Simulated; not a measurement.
# Direct or indirect: MgBr2 sheet (P-3m1)

```
Br Mg
1.0
     3.88132    0.00000    0.00000
    -1.94066    3.36132    0.00000
     0.00000    0.00000   18.02000
Br Mg
2 1
Direct
  0.00000 0.00000 0.58368
  0.66667 0.33333 0.41632
  0.33333 0.66667 0.50000
```

Method: PBE, independent particles, without spin-orbit coupling, line width 0.15 eV (Gaussian). The band structure gives a fundamental gap of 4.77 eV. The spectrum of vertical transitions near the edge:

```csv
E (eV),"absorbance (%), E ∥ xy"
4.32,0.00
4.44,0.00
4.56,0.07
4.68,0.54
4.80,1.58
4.92,2.28
5.04,2.39
5.16,2.36
5.28,2.34
5.40,2.34
5.52,2.35
5.64,2.38
5.76,2.43
5.88,2.58
6.00,2.89
```

**Question.** Is the gap direct or indirect, and about where do vertical transitions set in?

**Answer.** Direct: the band path has its least direct gap at the fundamental one, 4.77 eV, and the curves rise from there. Lines are broadened by 0.15 eV, which spreads the edge.

Cells made by substitution are models, which may or may not match a known phase.

Run times and hardware (PBE, MgBr2, 3 atoms, k-mesh 8×8×1, cutoff 420 eV), all on 4 threads of Intel Xeon Platinum 8559C (Emerald Rapids), shared host:

| run | dense mesh | wall time |
| --- | --- | --- |
| cell relaxation | – | 4.7 s |
| SCF and bands | – | 1.6 s |
| SCF and optical response | 15×15×1 | 8.2 s |

[Logs are printed without paths, hosts, clocks, repeated set-up lines and the standing remarks that a program may print on its own settings, such as how far it seeks lower states.]
